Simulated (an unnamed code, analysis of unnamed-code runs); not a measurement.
# TiO2 (Pbcn), nudged elastic band: V_Ti hop (3.4 Å) (q = 0)

Aim: the barrier of one jump in TiO2 (Pbcn) at charge 0: V_Ti hop (3.4 Å). The model is a cell of 96 host atoms with 1 Ti taken out; Ti is the atom that moves.

Calculated with the unnamed code; plane-wave PAW DFT, PBEsol; nudged elastic band between two relaxed defect structures.

Most raw output is cut from this account.

## Step 1: The starting structure

The cell holds 95 atoms: 31 Ti and 64 O. Its edges and angles: a = 9.076 Å, b = 10.990 Å, c = 9.758 Å, α = 90.0°, β = 90.0°, γ = 90.0°. It derives from TiO2 (space group Pbcn). Nearest the centre at fractional (0.375, 0.376, 0.500): O17 at 0.84 Å, Ti1 at 1.72 Å, O47 at 2.06 Å, O7 at 2.17 Å, O54 at 2.32 Å, O6 at 2.50 Å, Ti75 at 2.86 Å, Ti15 at 2.87 Å.

The cell's shortest repeat is 9.1 Å.

## Step 2: Relaxation of the start point, charge 0

A barrier is counted from a minimum, so both ends are relaxed first. Small random displacements break the symmetry of the ideal sites, so that the defect can distort if it gains by it. A width of 0.01 eV lets levels that lie close at the Fermi energy share an electron.

A first try with fixed occupations did not converge, so this run has a small smearing.

q0.start_smeared/input.yaml reads:

```yaml
crystal:
  lattice:
    - [9.07556403, 0.0, 0.0]
    - [0.0, 10.98982655, 0.0]
    - [0.0, 0.0, 9.75788854]
  atoms:
    - { symbol: Ti, position: [0.25, 0.33756261, 0.375] }
    - { symbol: Ti, position: [0.0, 0.41243739, 0.125] }
    - { symbol: Ti, position: [0.25, 0.16243739, 0.125] }
    - { symbol: Ti, position: [0.0, 0.08756261, 0.375] }
    - { symbol: O, position: [0.36421686, 0.30910843, 0.04060294] }
    - { symbol: O, position: [0.11421686, 0.44089157, 0.45939706] }
    - { symbol: O, position: [0.38578314, 0.44089157, 0.29060294] }
    - { symbol: O, position: [0.13578314, 0.30910843, 0.20939706] }
    - { symbol: O, position: [0.36421686, 0.19089157, 0.29060294] }
[... 2 atom lines left out ...]
    - { symbol: O, position: [0.13578314, 0.19089157, 0.45939706] }
    - { symbol: Ti, position: [0.25, 0.33756261, 0.875] }
    - { symbol: Ti, position: [0.0, 0.41243739, 0.625] }
    - { symbol: Ti, position: [0.25, 0.16243739, 0.625] }
[... 1 atom line left out ...]
    - { symbol: O, position: [0.36421686, 0.30910843, 0.54060295] }
[... 1 atom line left out ...]
    - { symbol: O, position: [0.38578314, 0.44089157, 0.79060294] }
    - { symbol: O, position: [0.13578314, 0.30910843, 0.70939706] }
    - { symbol: O, position: [0.36421686, 0.19089157, 0.79060294] }
    - { symbol: O, position: [0.11421686, 0.05910843, 0.70939706] }
    - { symbol: O, position: [0.38578314, 0.05910843, 0.54060295] }
[... 4 atom lines left out ...]
    - { symbol: Ti, position: [0.0, 0.58756261, 0.375] }
[... 4 atom lines left out ...]
    - { symbol: O, position: [0.36421686, 0.69089157, 0.29060294] }
    - { symbol: O, position: [0.11421686, 0.55910843, 0.20939706] }
    - { symbol: O, position: [0.38578314, 0.55910843, 0.04060294] }
    - { symbol: O, position: [0.13578314, 0.69089157, 0.45939706] }
[... 2 atom lines left out ...]
    - { symbol: Ti, position: [0.25, 0.66243739, 0.625] }
[... 1 atom line left out ...]
    - { symbol: O, position: [0.36421686, 0.80910843, 0.54060295] }
[... 3 atom lines left out ...]
    - { symbol: O, position: [0.36421686, 0.69089157, 0.79060294] }
    - { symbol: O, position: [0.11421686, 0.55910843, 0.70939706] }
    - { symbol: O, position: [0.38578314, 0.55910843, 0.54060295] }
[... 1 atom line left out ...]
    - { symbol: Ti, position: [0.75, 0.33756261, 0.375] }
    - { symbol: Ti, position: [0.5, 0.41243739, 0.125] }
[... 1 atom line left out ...]
    - { symbol: Ti, position: [0.5, 0.08756261, 0.375] }
[... 1 atom line left out ...]
    - { symbol: O, position: [0.61421686, 0.44089157, 0.45939706] }
[... 1 atom line left out ...]
    - { symbol: O, position: [0.63578314, 0.30910843, 0.20939706] }
[... 3 atom lines left out ...]
    - { symbol: O, position: [0.63578314, 0.19089157, 0.45939706] }
[... 1 atom line left out ...]
    - { symbol: Ti, position: [0.75, 0.16243739, 0.625] }
[... 1 atom line left out ...]
    - { symbol: O, position: [0.86421686, 0.30910843, 0.54060295] }
[... 2 atom lines left out ...]
    - { symbol: O, position: [0.63578314, 0.30910843, 0.70939706] }
[... 1 atom line left out ...]
    - { symbol: O, position: [0.61421686, 0.05910843, 0.70939706] }
[... 5 atom lines left out ...]
    - { symbol: Ti, position: [0.5, 0.58756261, 0.375] }
[... 5 atom lines left out ...]
    - { symbol: O, position: [0.61421686, 0.55910843, 0.20939706] }
[... 1 atom line left out ...]
    - { symbol: O, position: [0.63578314, 0.69089157, 0.45939706] }
[... 2 atom lines left out ...]
    - { symbol: Ti, position: [0.75, 0.66243739, 0.625] }
    - { symbol: Ti, position: [0.5, 0.58756261, 0.875] }
[... 5 atom lines left out ...]
    - { symbol: O, position: [0.61421686, 0.55910843, 0.70939706] }
    - { symbol: O, position: [0.88578314, 0.55910843, 0.54060295] }
    - { symbol: O, position: [0.63578314, 0.69089157, 0.95939706] }
basis:
  ecutwfc: 420
  xc_grid: 2
hamiltonian:
  xc: pbesol
kpoints:
  mp_grid: { grid: [1, 1, 1], shift: [0.25, 0.25, 0.25] }
scf:
  occupations: { method: fermi_dirac, width: 0.01 }
  max_iter: 120
output:
  forces: true
relax:
  f_tol: 0.02
  max_steps: 70
  random_displacement: { amplitude: 0.03, seed: 1248 }
```

Started as:

```sh
dft run input.yaml --threads 32 --pin off --max-ram 84787MiB --backend cuda --events-out ev --progress --plain --runs-dir out --max-vram 78GiB
```

Elapsed: 17 s, on 1 × NVIDIA GB200 with 32 threads of Arm Neoverse V2, shared host; peak memory 1.4 GiB; 49 s of CPU time.

Step by step:

| step | energy less that of the first step (eV) | largest force component (eV/Å) |
| --- | --- | --- |
| 1 | 0.0000 | 1.8366 |
| 3 | -1.8573 | 0.5674 |
| 5 | -2.0901 | 0.1531 |
| 7 | -2.1119 | 0.1041 |
| 9 | -2.1158 | 0.0751 |
| 11 | -2.1182 | 0.0247 |
| 13 | -2.1187 | 0.0068 |

The atoms that moved most (Å, from the sites as typed, ahead of the random displacement, the mean shift of all atoms taken out):

| atom | dx | dy | dz | length |
| --- | --- | --- | --- | --- |
| O19 | -0.103 | 0.115 | 0.266 | 0.307 |
| O54 | 0.099 | 0.103 | -0.242 | 0.281 |
| Ti87 | 0.041 | -0.079 | -0.157 | 0.181 |
| Ti75 | -0.031 | -0.089 | 0.148 | 0.175 |
| O67 | 0.090 | -0.085 | 0.045 | 0.131 |
| O47 | -0.089 | 0.092 | -0.029 | 0.131 |
| O17 | -0.090 | -0.083 | -0.044 | 0.130 |
| Ti62 | -0.071 | 0.090 | 0.059 | 0.129 |

Neighbours of Ti1 at the end:

| atom | distance (Å) |
| --- | --- |
| O17 | 1.787 |
| O7 | 1.890 |
| O6 | 1.905 |
| O8 | 2.046 |
| O9 | 2.071 |
| O12 | 2.083 |
| Ti15 | 2.933 |
| Ti3 | 3.126 |
| O47 | 3.178 |

Read from the output:

| Item | Value |
| --- | --- |
| free energy | -112704.7612 eV |
| smearing term TS | 0.02005 eV |
| r.m.s. move of the farther half of the atoms | 0.03334 Å |
| largest move from the ideal geometry of this structure, a common shift of the far atoms taken out | 0.3114 Å |

The relaxation gained 2.119 eV and ended with a largest force component of 0.0068 eV/Å.

## Step 3: Relaxation of the end point, charge 0

The end point is relaxed in the same cell and settings, so that the two energies compare. Atoms more than 3.2 Å from the middle of the hop start where the first relaxation left them, the nearer ones on or close to their ideal places, with small random displacements.

q0.end/input.yaml reads:

```yaml
crystal:
  lattice:
    - [9.07556403, 0.0, 0.0]
    - [0.0, 10.98982655, 0.0]
    - [0.0, 0.0, 9.75788854]
  atoms:
    - { symbol: Ti, position: [0.5, 0.413505, 0.625] }
    - { symbol: Ti, position: [0.00023096, 0.40998781, 0.12593753] }
[... 3 atom lines left out ...]
    - { symbol: O, position: [0.11421686, 0.44089157, 0.45939706] }
    - { symbol: O, position: [0.38578314, 0.44089157, 0.29060294] }
[... 1 atom line left out ...]
    - { symbol: O, position: [0.36421686, 0.19089157, 0.29060294] }
[... 2 atom lines left out ...]
    - { symbol: O, position: [0.13578314, 0.19089157, 0.45939706] }
[... 2 atom lines left out ...]
    - { symbol: Ti, position: [0.25, 0.16243739, 0.625] }
[... 1 atom line left out ...]
    - { symbol: O, position: [0.36421686, 0.30910843, 0.54060295] }
[... 1 atom line left out ...]
    - { symbol: O, position: [0.38578314, 0.44089157, 0.79060294] }
    - { symbol: O, position: [0.13578314, 0.30910843, 0.70939706] }
[... 26 atom lines left out ...]
    - { symbol: O, position: [0.38578314, 0.55910843, 0.54060295] }
[... 6 atom lines left out ...]
    - { symbol: O, position: [0.61421686, 0.44089157, 0.45939706] }
[... 20 atom lines left out ...]
    - { symbol: Ti, position: [0.5, 0.58756261, 0.375] }
[... 19 atom lines left out ...]
    - { symbol: O, position: [0.63687297, 0.69256017, 0.95742775] }
basis:
  ecutwfc: 420
  xc_grid: 2
hamiltonian:
  xc: pbesol
kpoints:
  mp_grid: { grid: [1, 1, 1], shift: [0.25, 0.25, 0.25] }
scf:
  occupations: { method: fermi_dirac, width: 0.01 }
  max_iter: 120
output:
  forces: true
relax:
  f_tol: 0.02
  max_steps: 70
  random_displacement: { amplitude: 0.01, seed: 1248 }
```

It took 11 s on 1 × NVIDIA GB200 with 32 threads; peak memory 1.3 GiB.

Relaxation path:

| step | energy less that of the first step (eV) | largest force component (eV/Å) |
| --- | --- | --- |
| 1 | 0.0000 | 2.9166 |
| 3 | -2.5531 | 0.8599 |
| 5 | -2.8187 | 0.3543 |
| 7 | -2.8625 | 0.0621 |
| 9 | -2.8684 | 0.0337 |
| 11 | -2.8694 | 0.0132 |

The atoms that moved most (Å, from the sites as typed, ahead of the random displacement):

| atom | dx | dy | dz | length |
| --- | --- | --- | --- | --- |
| O17 | 0.103 | -0.111 | 0.294 | 0.331 |
| O8 | -0.106 | -0.094 | -0.250 | 0.288 |
| Ti87 | 0.003 | 0.078 | 0.176 | 0.193 |
| Ti3 | 0.100 | 0.075 | 0.142 | 0.189 |
| Ti15 | -0.063 | 0.075 | -0.148 | 0.177 |
| Ti28 | 0.070 | -0.087 | 0.076 | 0.135 |
| O67 | -0.043 | 0.116 | -0.053 | 0.135 |
| O24 | 0.092 | -0.013 | -0.097 | 0.135 |

Neighbours of Ti1 at the end:

| atom | distance (Å) |
| --- | --- |
| O17 | 1.787 |
| O67 | 1.896 |
| O54 | 1.940 |
| O19 | 1.959 |
| O47 | 2.046 |
| O93 | 2.101 |
| Ti75 | 3.087 |
| Ti87 | 3.108 |

Numbers from this step:

```yaml
free_energy: -112704.7865 eV
smearing_term_ts: 0.007539 eV
r_m_s_move_of_the_farther_half_of_the_atoms: 0.03772 Å
largest_move_from_the_ideal_geometry_of_this_structure_a_common_shift_of_the_far_atoms_taken_out: 0.3344 Å
```

The relaxation gained 2.869 eV and ended with a largest force component of 0.013 eV/Å. The end lies 0.025 eV below the start.

## Step 4: Nudged elastic band, charge 0

5 movable images are laid between the ends on a pair-potential path, which keeps atoms from colliding in the first guess. Each image feels the true force across the path and a spring force along it. The highest image is set to climb to the top of the path.

This step: plane-wave PAW DFT, PBEsol; nudged elastic band between two relaxed defect structures.

q0.neb/input.yaml reads:

```yaml
crystal:
  lattice:
    - [9.07556403, 0.0, 0.0]
    - [0.0, 10.98982655, 0.0]
    - [0.0, 0.0, 9.75788854]
  atoms:
    - { symbol: Ti, position: [0.25553266, 0.33396554, 0.38155818] }
    - { symbol: Ti, position: [7.107e-05, 0.40943261, 0.12565969] }
    - { symbol: Ti, position: [0.24530533, 0.16262429, 0.12604352] }
    - { symbol: Ti, position: [-0.00393585, 0.08430552, 0.37794963] }
    - { symbol: O, position: [0.36253392, 0.30909268, 0.04380525] }
    - { symbol: O, position: [0.11234303, 0.44082113, 0.45843549] }
    - { symbol: O, position: [0.38693108, 0.44040962, 0.29091626] }
    - { symbol: O, position: [0.13529374, 0.30642611, 0.20698217] }
    - { symbol: O, position: [0.36388332, 0.18932086, 0.29020988] }
    - { symbol: O, position: [0.11347397, 0.05691763, 0.20875687] }
    - { symbol: O, position: [0.38616406, 0.05970013, 0.04097265] }
    - { symbol: O, position: [0.13242538, 0.18854183, 0.4565044] }
    - { symbol: Ti, position: [0.25038956, 0.33555361, 0.87406992] }
    - { symbol: Ti, position: [-0.00033019, 0.41577858, 0.6246852] }
    - { symbol: Ti, position: [0.25752253, 0.17052256, 0.61918507] }
    - { symbol: Ti, position: [0.00345864, 0.08397887, 0.87160316] }
    - { symbol: O, position: [0.35405869, 0.30173547, 0.53595858] }
    - { symbol: O, position: [0.10904632, 0.43837018, 0.95880329] }
    - { symbol: O, position: [0.37419041, 0.45148479, 0.81772281] }
    - { symbol: O, position: [0.13709599, 0.31209885, 0.70792333] }
    - { symbol: O, position: [0.36324063, 0.19146085, 0.79251419] }
    - { symbol: O, position: [0.11210583, 0.06110877, 0.70701109] }
    - { symbol: O, position: [0.38734747, 0.05864477, 0.54077228] }
    - { symbol: O, position: [0.13513078, 0.18752039, 0.96042903] }
    - { symbol: Ti, position: [0.25064978, 0.83575883, 0.37461782] }
    - { symbol: Ti, position: [-0.0003034, 0.91329446, 0.12518112] }
    - { symbol: Ti, position: [0.25230584, 0.66479457, 0.1293493] }
    - { symbol: Ti, position: [0.00029209, 0.58690902, 0.37328478] }
    - { symbol: O, position: [0.36398968, 0.80997826, 0.04160956] }
    - { symbol: O, position: [0.11278558, 0.93993646, 0.45761973] }
    - { symbol: O, position: [0.38610709, 0.94086189, 0.29072288] }
    - { symbol: O, position: [0.13538846, 0.80871939, 0.2083003] }
    - { symbol: O, position: [0.36189052, 0.69124889, 0.29252296] }
    - { symbol: O, position: [0.11446376, 0.55866521, 0.20805229] }
    - { symbol: O, position: [0.39370024, 0.56303248, 0.04788374] }
    - { symbol: O, position: [0.13158862, 0.69305617, 0.45795283] }
    - { symbol: Ti, position: [0.25163925, 0.83536355, 0.87346139] }
    - { symbol: Ti, position: [-0.00025538, 0.91670804, 0.62459809] }
    - { symbol: Ti, position: [0.24720515, 0.66501084, 0.62628722] }
    - { symbol: Ti, position: [-0.0024649, 0.58545737, 0.87618116] }
    - { symbol: O, position: [0.36215659, 0.81222354, 0.54089734] }
    - { symbol: O, position: [0.11459715, 0.9374248, 0.9592912] }
    - { symbol: O, position: [0.38568227, 0.94166573, 0.79133918] }
    - { symbol: O, position: [0.13531579, 0.81153051, 0.70973407] }
    - { symbol: O, position: [0.36463678, 0.69408269, 0.78952023] }
    - { symbol: O, position: [0.11108071, 0.56054539, 0.70904428] }
    - { symbol: O, position: [0.37565945, 0.56760217, 0.53750624] }
    - { symbol: O, position: [0.13990671, 0.6865257, 0.95876911] }
    - { symbol: Ti, position: [0.74884685, 0.33587966, 0.37647029] }
    - { symbol: Ti, position: [0.50026404, 0.41254204, 0.12399224] }
    - { symbol: Ti, position: [0.75424716, 0.16307683, 0.12286878] }
    - { symbol: Ti, position: [0.5019179, 0.08675003, 0.37303011] }
    - { symbol: O, position: [0.86455045, 0.30675689, 0.04295573] }
    - { symbol: O, position: [0.62480127, 0.45042032, 0.43442016] }
    - { symbol: O, position: [0.88963437, 0.43927755, 0.29164175] }
    - { symbol: O, position: [0.63780717, 0.30997318, 0.20636295] }
    - { symbol: O, position: [0.8645177, 0.18793922, 0.28899356] }
    - { symbol: O, position: [0.61364307, 0.06006722, 0.20876913] }
    - { symbol: O, position: [0.88607887, 0.05703673, 0.0410885] }
    - { symbol: O, position: [0.63650639, 0.19099718, 0.45707301] }
    - { symbol: Ti, position: [0.74477666, 0.33453521, 0.86855648] }
    - { symbol: Ti, position: [0.74193564, 0.17081847, 0.63094257] }
    - { symbol: Ti, position: [0.49841772, 0.08747154, 0.87632025] }
    - { symbol: O, position: [0.86319542, 0.31091654, 0.5422228] }
    - { symbol: O, position: [0.61440639, 0.44097709, 0.95910132] }
    - { symbol: O, position: [0.88752198, 0.44059956, 0.7910047] }
    - { symbol: O, position: [0.64543173, 0.30158035, 0.71383632] }
    - { symbol: O, position: [0.86736156, 0.18843802, 0.79351598] }
    - { symbol: O, position: [0.61252753, 0.05827994, 0.70927171] }
    - { symbol: O, position: [0.88735848, 0.06056589, 0.54238386] }
    - { symbol: O, position: [0.63508279, 0.19019299, 0.95998712] }
    - { symbol: Ti, position: [0.74784818, 0.83521232, 0.37604619] }
    - { symbol: Ti, position: [0.49942813, 0.91407664, 0.12439228] }
    - { symbol: Ti, position: [0.7455064, 0.66541719, 0.11988302] }
    - { symbol: Ti, position: [0.49628201, 0.57961637, 0.38998803] }
    - { symbol: O, position: [0.86437581, 0.80900653, 0.04090207] }
    - { symbol: O, position: [0.6136045, 0.94117065, 0.45847589] }
    - { symbol: O, position: [0.88505575, 0.93774138, 0.29068255] }
    - { symbol: O, position: [0.63555041, 0.81061205, 0.20799618] }
    - { symbol: O, position: [0.85918714, 0.687669, 0.29055758] }
    - { symbol: O, position: [0.60545574, 0.56423048, 0.20185451] }
    - { symbol: O, position: [0.88520089, 0.55917415, 0.04204955] }
    - { symbol: O, position: [0.63455542, 0.69369168, 0.45970491] }
    - { symbol: Ti, position: [0.74906496, 0.83623487, 0.87535235] }
    - { symbol: Ti, position: [0.49951258, 0.91425715, 0.62549863] }
    - { symbol: Ti, position: [0.75049479, 0.664322, 0.62303] }
    - { symbol: Ti, position: [0.50427295, 0.58052554, 0.85875592] }
    - { symbol: O, position: [0.86371369, 0.81154975, 0.54044884] }
    - { symbol: O, position: [0.61376362, 0.9414058, 0.95888919] }
    - { symbol: O, position: [0.88687432, 0.93965888, 0.79163475] }
    - { symbol: O, position: [0.63684002, 0.81181678, 0.70887406] }
    - { symbol: O, position: [0.86610092, 0.69202498, 0.79183616] }
    - { symbol: O, position: [0.62362426, 0.56585434, 0.71148865] }
    - { symbol: O, position: [0.887678, 0.56037625, 0.54045553] }
    - { symbol: O, position: [0.63671308, 0.69200498, 0.95714992] }
basis:
  ecutwfc: 420
  xc_grid: 2
hamiltonian:
  xc: pbesol
kpoints:
  mp_grid: { grid: [1, 1, 1], shift: [0.25, 0.25, 0.25] }
scf:
  occupations: { method: fermi_dirac, width: 0.01 }
  max_iter: 120
output:
  forces: true
neb:
  images: 5
  f_tol: 0.04
  climbing: true
  initial_path: idpp
  max_iterations: 45
  order_check: false
  final_atoms:
    - { symbol: Ti, position: [0.49954928, 0.41467273, 0.62469702] }
    - { symbol: Ti, position: [0.00070914, 0.41397478, 0.12562201] }
[... 3 atom lines left out ...]
    - { symbol: O, position: [0.10472283, 0.44794645, 0.46438786] }
    - { symbol: O, position: [0.39571116, 0.44723101, 0.28665881] }
[... 1 atom line left out ...]
    - { symbol: O, position: [0.37417802, 0.18303216, 0.28878488] }
[... 2 atom lines left out ...]
    - { symbol: O, position: [0.12510553, 0.18394472, 0.46149441] }
[... 2 atom lines left out ...]
    - { symbol: Ti, position: [0.24274623, 0.16817016, 0.60989336] }
[... 1 atom line left out ...]
    - { symbol: O, position: [0.37533186, 0.29789582, 0.57078335] }
[... 2 atom lines left out ...]
    - { symbol: O, position: [0.13548836, 0.30868226, 0.70931348] }
[... 26 atom lines left out ...]
    - { symbol: O, position: [0.3859138, 0.55800416, 0.54264435] }
[... 6 atom lines left out ...]
    - { symbol: O, position: [0.61188028, 0.43770879, 0.45756662] }
[... 5 atom lines left out ...]
    - { symbol: O, position: [0.63709356, 0.18983117, 0.45930687] }
[... 14 atom lines left out ...]
    - { symbol: Ti, position: [0.49180227, 0.57931254, 0.36852604] }
[... 19 atom lines left out ...]
    - { symbol: O, position: [0.63594233, 0.69301471, 0.95915779] }
```

Wall time 57 s (1 × NVIDIA GB200 with 32 threads); peak memory 2.1 GiB; 3.5 min of CPU time.

The path, image by image:

| image | path (Å) | energy (eV) | Ti1: x, y, z (Å) |
| --- | --- | --- | --- |
| 0 | 0.000 | 0.0000 | 2.319, 3.670, 3.723 |
| 1 | 0.829 | 0.9610 | 2.616, 4.008, 4.105 |
| 2 | 1.659 | 1.2810 | 2.924, 4.531, 4.492 |
| 3 | 2.489 | 1.9640 | 3.604, 4.551, 4.666 |
| 4 | 3.318 | 2.2640 | 4.097, 4.577, 5.017 |
| 5 | 4.092 | 0.8420 | 4.346, 4.596, 5.676 |
| 6 | 4.866 | -0.0260 | 4.534, 4.557, 6.096 |

Read from the output:

```yaml
free_energy: -112702.4971 eV
smearing_term_ts: 0.01938 eV
barrier_forward: 2.264 eV
barrier_backward: 2.289 eV
end_less_start: -0.02530 eV
hop_length: 3.365 Å
```

Track of the atom that was set to move:

| image | x (Å) | y (Å) | z (Å) | nearest neighbour | distance (Å) |
| --- | --- | --- | --- | --- | --- |
| 0 | 2.319 | 3.67 | 3.723 | O | 1.787 |
| 1 | 2.616 | 4.008 | 4.105 | O | 1.732 |
| 2 | 2.924 | 4.531 | 4.492 | O | 1.78 |
| 3 | 3.604 | 4.551 | 4.666 | O | 1.751 |
| 4 | 4.097 | 4.577 | 5.017 | O | 1.737 |
| 5 | 4.346 | 4.596 | 5.676 | O | 1.735 |
| 6 | 4.534 | 4.557 | 6.096 | O | 1.787 |

The band met its tolerance of 0.04 eV/Å after 19 iterations, with image 4 on top (the start counts as 0). Ti1, which moves farthest between the ends, has 4 O at 1.79 to 2.04 Å nearest at the start and 4 O at 1.74 to 1.97 Å at the top.

[end of part 1 of 2]

[Logs are printed without paths, hosts, clocks, repeated set-up lines and the standing remarks that a program may print on its own settings, such as how far it seeks lower states.]

[Hosts, paths, dates, database ids (printed as entryN), source tags and the programs' standing remarks are cut or masked in the printed files.]
